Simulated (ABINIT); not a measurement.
**Quasiparticle gap of Ag3SI (Pm-3m) in ABINIT**

How does a plane-wave GW calculation on Ag3SI (Pm-3m) run from the first input to the gap?

Calculated with ABINIT 10.8.3; PBEsol and many-body steps on it, plane waves.

### 1. Set-up

The structure is cubic, space group Pm-3m (No. 221). The conventional cell has a = 4.890 Å, b = 4.890 Å, c = 4.890 Å, α = 90.00°, β = 90.00°, γ = 90.00°. Nearest to Ag lie 2 S at 2.45 Å and 4 I at 3.46 Å and 8 Ag at 3.46 Å. S has 6 Ag at 2.45 Å nearest. Nearest to I lie 12 Ag at 3.46 Å. Farther neighbours and most contacts between anions are not listed.

As a file:

```cif
data_structure
_symmetry_space_group_name_H-M 'P 1'
_symmetry_Int_Tables_number 1
_cell_length_a 4.8900
_cell_length_b 4.8900
_cell_length_c 4.8900
_cell_angle_alpha 90.000
_cell_angle_beta 90.000
_cell_angle_gamma 90.000
_cell_volume 116.93
loop_
_atom_site_label
_atom_site_type_symbol
_atom_site_fract_x
_atom_site_fract_y
_atom_site_fract_z
_atom_site_occupancy
Ag1 Ag 0.50000 0.50000 0.00000 1
Ag2 Ag 0.00000 0.50000 0.50000 1
Ag3 Ag 0.50000 0.00000 0.50000 1
S4 S 0.50000 0.50000 0.50000 1
I5 I 0.00000 0.00000 0.00000 1
```

The cell and positions come from the Crystallography Open Database and are kept as given unless a step says otherwise. Spin-orbit coupling is left out unless a step names it.

### 2. Ground state

This step: ABINIT 10.8.3; DFT, PBEsol, plane waves, norm-conserving pseudopotentials.

The ground-state density comes first.

File run.abi:

```
acell 3*1.0 Angstrom
rprim 
  4.890000000000 0.000000000000 0.000000000000
  0.000000000000 4.890000000000 0.000000000000
  0.000000000000 0.000000000000 4.890000000000
ntypat 3
znucl 47 16 53
natom 5
typat 1 1 1 2 3
xred 
  0.500000000000 0.500000000000 0.000000000000
  0.000000000000 0.500000000000 0.500000000000
  0.500000000000 0.000000000000 0.500000000000
  0.500000000000 0.500000000000 0.500000000000
  0.000000000000 0.000000000000 0.000000000000
pp_dirpath "pseudos"
pseudos "Ag.upf, S.upf, I.upf"
ecut 37
ngkpt 4 4 4
nshiftk 1
shiftk 0 0 0
kptopt 1
chksymbreak 0
nband 41
occopt 1
tolvrs 1e-10
nstep 60
prtwf 0
optforces 0
optstress 0
indata_prefix "in"
outdata_prefix "out"
tmpdata_prefix "tmp"
```

Run with:

```console
> OMP_NUM_THREADS=1 mpirun -n 4 abinit run.abi > log
```

Numbers of over 12 decimals in the logs are rounded to 6 here.

The log of the run:

```text
.Version 10.8.3 of ABINIT. v10.8.2 released Aug 2026.

 Symmetries : space group Pm -3 m (#221); Bravais cP (primitive cubic)
================================================================================
 Values of the parameters that define the memory need of the present run
     intxc =       0    ionmov =       0      iscf =       7    lmnmax =       6
     lnmax =       6     mgfft =      54  mpssoang =       3    mqgrid =    3001
     natom =       5  nloc_mem =       1    nspden =       1   nspinor =       1
    nsppol =       1      nsym =      48    n1xccc =    2501    ntypat =       3
    occopt =       1   xclevel =       2
-    mband =          41        mffmem =           1         mkmem =           3
       mpw =        8496          nfft =      157464          nkpt =          10
================================================================================
  Rough estimation (10% accuracy) of disk space for files :
================================================================================

--------------------------------------------------------------------------------
------------- Echo of variables that govern the present computation ------------
--------------------------------------------------------------------------------
 -outvars: echo values of preprocessed input variables --------
            acell      1.8897261259E+00  1.8897261259E+00  1.8897261259E+00 Bohr

      chksymbreak           0
             ecut      3.70000000E+01 Hartree
-          fftalg         312

              ixc     -116133
              kpt      0.00000000E+00  0.00000000E+00  0.00000000E+00
                       2.50000000E-01  0.00000000E+00  0.00000000E+00
                       5.00000000E-01  0.00000000E+00  0.00000000E+00
                       2.50000000E-01  2.50000000E-01  0.00000000E+00
                       5.00000000E-01  2.50000000E-01  0.00000000E+00
                       5.00000000E-01  5.00000000E-01  0.00000000E+00
                       2.50000000E-01  2.50000000E-01  2.50000000E-01
                       5.00000000E-01  2.50000000E-01  2.50000000E-01
                       5.00000000E-01  5.00000000E-01  2.50000000E-01
                       5.00000000E-01  5.00000000E-01  5.00000000E-01
         kptrlatt        4    0    0      0    4    0      0    0    4
          kptrlen      3.69630430E+01
P           mkmem           3
            natom           5
            nband          41
            ngfft          54      54      54
             nkpt          10
            nstep          60
             nsym          48
           ntypat           3
              occ      2.000000  2.000000  2.000000  2.000000  2.000000  2.000000
                       2.000000  2.000000  2.000000  2.000000  2.000000  2.000000
                       2.000000  2.000000  2.000000  2.000000  2.000000  2.000000
                       2.000000  2.000000  2.000000  2.000000  2.000000  2.000000
                       2.000000  2.000000  2.000000  2.000000  2.000000  2.000000
                       2.000000  2.000000  2.000000  2.000000  2.000000  0.000000
                       0.000000  0.000000  0.000000  0.000000  0.000000
        optforces           0
        optstress           0
            prtwf           0
            rprim      4.8900000000E+00  0.0000000000E+00  0.0000000000E+00
                       0.0000000000E+00  4.8900000000E+00  0.0000000000E+00
[...]
spgroup         221

           tolvrs      1.00000000E-10

             xred      5.0000000000E-01  5.0000000000E-01  0.0000000000E+00
[...]
znucl       47.00000   16.00000   53.00000

================================================================================

 chkinp: Checking input parameters for consistency.

================================================================================
== DATASET  1 ==================================================================
-   mpi_nproc: 4, omp_nthreads: 1 (-1 if OMP is not activated)

--- !DatasetInfo
iteration_state: {dtset: 1, }
dimensions: {natom: 5, nkpt: 10, mband: 41, nsppol: 1, nspinor: 1, nspden: 1, mpw: 8496, }
cutoff_energies: {ecut:  37.0, pawecutdg:  -1.0, }
electrons: {nelect:   7.00000000E+01, charge:   0.00000000E+00, occopt:   1.00000000E+00, tsmear:   1.00000000E-02, }

 Real(R)+Recip(G) space primitive vectors, cartesian coordinates (Bohr,Bohr^-1):
 R(1)=  9.2407608  0.0000000  0.0000000  G(1)=  0.1082162  0.0000000  0.0000000
 R(2)=  0.0000000  9.2407608  0.0000000  G(2)=  0.0000000  0.1082162  0.0000000
 R(3)=  0.0000000  0.0000000  9.2407608  G(3)=  0.0000000  0.0000000  0.1082162
 Unit cell volume ucvol=  7.8908389E+02 bohr^3
 Angles (23,13,12)=  9.00000000E+01  9.00000000E+01  9.00000000E+01 degrees

 getcut: wavevector=  0.0000  0.0000  0.0000  ngfft=  54  54  54
         ecut(hartree)=     37.000   => boxcut(ratio)=   2.13413

--- Pseudopotential description ------------------------------------------------
- Ag Generated using ONCVPSP code by D. R. Hamann
- 47.00000  19.00000  180301                  znucl, zion, pspdat
12 -116133 2 -1 1538                          pspcod,pspxc,lmax,lloc,mmax
     nproj     2     2     2
  pspatm : epsatm=   27.64581140
         --- l  ekb(1:nproj) -->
[...]
pspatm: atomic psp has been read  and splines computed

- S Generated using ONCVPSP code by D. R. Hamann
- 16.00000   6.00000  180301                  znucl, zion, pspdat
12 -116133 2 -1 1146                          pspcod,pspxc,lmax,lloc,mmax
     nproj     2     2     2
  pspatm : epsatm=    8.71840686
         --- l  ekb(1:nproj) -->
[...]
pspatm: atomic psp has been read  and splines computed

- I Generated using ONCVPSP code by D. R. Hamann
- 53.00000   7.00000  180301                  znucl, zion, pspdat
12 -116133 2 -1 1182                          pspcod,pspxc,lmax,lloc,mmax
     nproj     2     2     2
  pspatm : epsatm=   18.14238455
         --- l  ekb(1:nproj) -->
[...]
pspatm: atomic psp has been read  and splines computed

   7.68587579E+03                                ecore*ucvol(ha*bohr**3)
--------------------------------------------------------------------------------

_setup2: Arith. and geom. avg. npw (full set) are    8474.891    8474.874

================================================================================

--- !BeginCycle
iteration_state: {dtset: 1, }
solver: {iscf: 7, nstep: 60, nline: 4, wfoptalg: 0, }
tolerances: {tolvrs: 1.00E-10, }

     iter   Etot(hartree)      deltaE(h)  residm     vres2
 ETOT  1  -485.99735117367    -4.860E+02 2.010E-01 4.463E+03
 ETOT  2  -487.09430671213    -1.097E+00 2.412E-02 7.678E+03
 ETOT  3  -488.51834215964    -1.424E+00 4.108E-02 8.675E+02
 ETOT  4  -488.60722142157    -8.888E-02 1.049E-02 3.060E+02
 ETOT  5  -488.65110088924    -4.388E-02 3.564E-03 4.672E+01
 ETOT  6  -488.65855142978    -7.451E-03 1.062E-02 3.589E-01
 ETOT  7  -488.65844255922     1.089E-04 2.380E-03 1.131E+00
 ETOT  8  -488.65860389402    -1.613E-04 2.763E-03 1.852E-01
 ETOT  9  -488.65863649997    -3.261E-05 2.415E-04 3.005E-05
 ETOT 10  -488.65863652633    -2.636E-08 4.915E-04 8.191E-06
 ETOT 11  -488.65863652758    -1.251E-09 1.361E-04 7.457E-08
 ETOT 12  -488.65863652757     5.741E-12 3.254E-04 1.350E-08
 ETOT 13  -488.65863652759    -2.109E-11 7.402E-05 1.332E-10
 ETOT 14  -488.65863652762    -2.495E-11 1.661E-04 4.018E-12

 At SCF step   14       vres2   =  4.02E-12 < tolvrs=  1.00E-10 =>converged.

--- !ResultsGS
iteration_state: {dtset: 1, }
comment   : Summary of ground state results
lattice_vectors:
- [  9.2407608,   0.0000000,   0.0000000, ]
- [  0.0000000,   9.2407608,   0.0000000, ]
- [  0.0000000,   0.0000000,   9.2407608, ]
lattice_lengths: [   9.24076,    9.24076,    9.24076, ]
lattice_angles: [ 90.000,  90.000,  90.000, ] # degrees, (23, 13, 12)
lattice_volume:   7.8908389E+02
convergence: {deltae: -2.495E-11, res2:  4.018E-12, residm:  1.661E-04, diffor:  0.000E+00, }
etotal    :  -4.88658637E+02
entropy   :   0.00000000E+00
fermie    :   2.11133888E-01
cartesian_stress_tensor: null
pressure_GPa: null
xred      :
- [  5.0000E-01,   5.0000E-01,   0.0000E+00, Ag]
- [  0.0000E+00,   5.0000E-01,   5.0000E-01, Ag]
- [  5.0000E-01,   0.0000E+00,   5.0000E-01, Ag]
- [  5.0000E-01,   5.0000E-01,   5.0000E-01,  S]
- [  0.0000E+00,   0.0000E+00,   0.0000E+00,  I]
cartesian_forces: null
force_length_stats: {min: null, max: null, mean: null, }

 Integrated electronic density in atomic spheres:
 ------------------------------------------------
 Atom  Sphere_radius  Integrated_density
[...]
================================================================================

 ----iterations are completed or convergence reached----

 Mean square residual over all n,k,spin=   41.281E-08; max=  16.610E-05
 reduced coordinates (array xred) for    5 atoms
       0.500000000000      0.500000000000      0.000000000000
       0.000000000000      0.500000000000      0.500000000000
       0.500000000000      0.000000000000      0.500000000000
       0.500000000000      0.500000000000      0.500000000000
       0.000000000000      0.000000000000      0.000000000000
 rms dE/dt=  0.0000E+00; max dE/dt=  0.0000E+00; dE/dt below (all hartree)
    1       0.000000000000      0.000000000000      0.000000000000
    2       0.000000000000      0.000000000000      0.000000000000
    3       0.000000000000      0.000000000000      0.000000000000
    4       0.000000000000      0.000000000000      0.000000000000
    5       0.000000000000      0.000000000000      0.000000000000

 cartesian coordinates (angstrom) at end:
    1      2.445000     2.445000     0.000000
    2      0.000000     2.445000     2.445000
    3      2.445000     0.000000     2.445000
    4      2.445000     2.445000     2.445000
    5      0.000000     0.000000     0.000000
 length scales=  1.889726125908  1.889726125908  1.889726125908 bohr
              =  1.000000000000  1.000000000000  1.000000000000 angstroms
 prteigrs : about to open file out_EIG
 Fermi (or HOMO) energy (hartree) =   0.21113   Average Vxc (hartree)=  -0.38940
 Eigenvalues (hartree) for nkpt=  10  k points:
 kpt#   1, nband= 41, wtk=  0.01563, kpt=  0.0000  0.0000  0.0000 (reduced coord)
  -3.13179   -3.13175   -3.13175   -1.79416   -1.79416   -1.79416   -1.79035   -1.79035
  -1.79035   -1.79031   -1.79031   -1.79031   -0.29893   -0.23557    0.05303    0.05303
   0.05303    0.06626    0.06626    0.06626    0.07174    0.07174    0.07486    0.07486
   0.09083    0.09083    0.09083    0.09996    0.10454    0.10454    0.10454    0.10640
   0.14904    0.14904    0.14904    0.23591    0.28307    0.28307    0.49030    0.49030
   0.49100
 prteigrs : prtvol=0 or 1, do not print more k-points.

--- !EnergyTerms
iteration_state     : {dtset: 1, }
comment             : Components of total free energy in Hartree
kinetic             :  1.66330719788673E+02
hartree             :  1.58253030549772E+02
xc                  : -7.61317251959457E+01
Ewald energy        : -2.79930285523685E+02
psp_core            :  9.74025176109418E+00
local_psp           : -4.64007822605608E+02
non_local_psp       : -2.91280530191820E+00
total_energy        : -4.88658636527617E+02
total_energy_eV     : -1.32970789009874E+04
band_energy         : -4.83412276522604E+01

== END DATASET(S) ==============================================================
================================================================================

 -outvars: echo values of variables after computation  --------
           etotal     -4.8865863653E+02
            nband          41
             nkpt          10
          spgroup         221
 [... the other variables as echoed above ...]

 Calculation completed.
```

Wall time 2.1 min (4 MPI ranks of Intel Xeon Platinum 8175M at 2.50GHz (Skylake/Cascade Lake), shared host); peak memory 0.47 GiB; 8.4 min of CPU time.

This step gave:

```
total energy               : -13297.0789 eV
gap                        : 0.6743 eV
k of the valence top       : 0.5, 0.5, 0
k of the conduction bottom : 0, 0, 0
least direct gap           : 0.9045 eV
```

The gap is indirect, with the least direct gap 0.23 eV higher.

(Part 1 of 3 ends here.)

[Paths, hosts, dates, memory and timing lines, banners, echoed tables and standing remarks are left out of the program output.]

[Logs are printed without paths, hosts, clocks, repeated set-up lines and the standing remarks that a program may print on its own settings, such as how far it seeks lower states.]

[Runs of the session that timed out or met a known fault of the program may be left out.]

[Hosts, paths, dates, database ids (printed as entryN), source tags and the programs' standing remarks are cut or masked in the printed files.]

[G0W0 gaps are taken among the corrected bands and points alone; a level outside them can change the order at an edge.]

[Where the unnamed code stands beside ABINIT at settings called matched, ABINIT's density can come from a denser mesh and the files from another edition; pairs whose starting gaps differed by over 0.03 eV were left out, so agreement reads better than it is.]
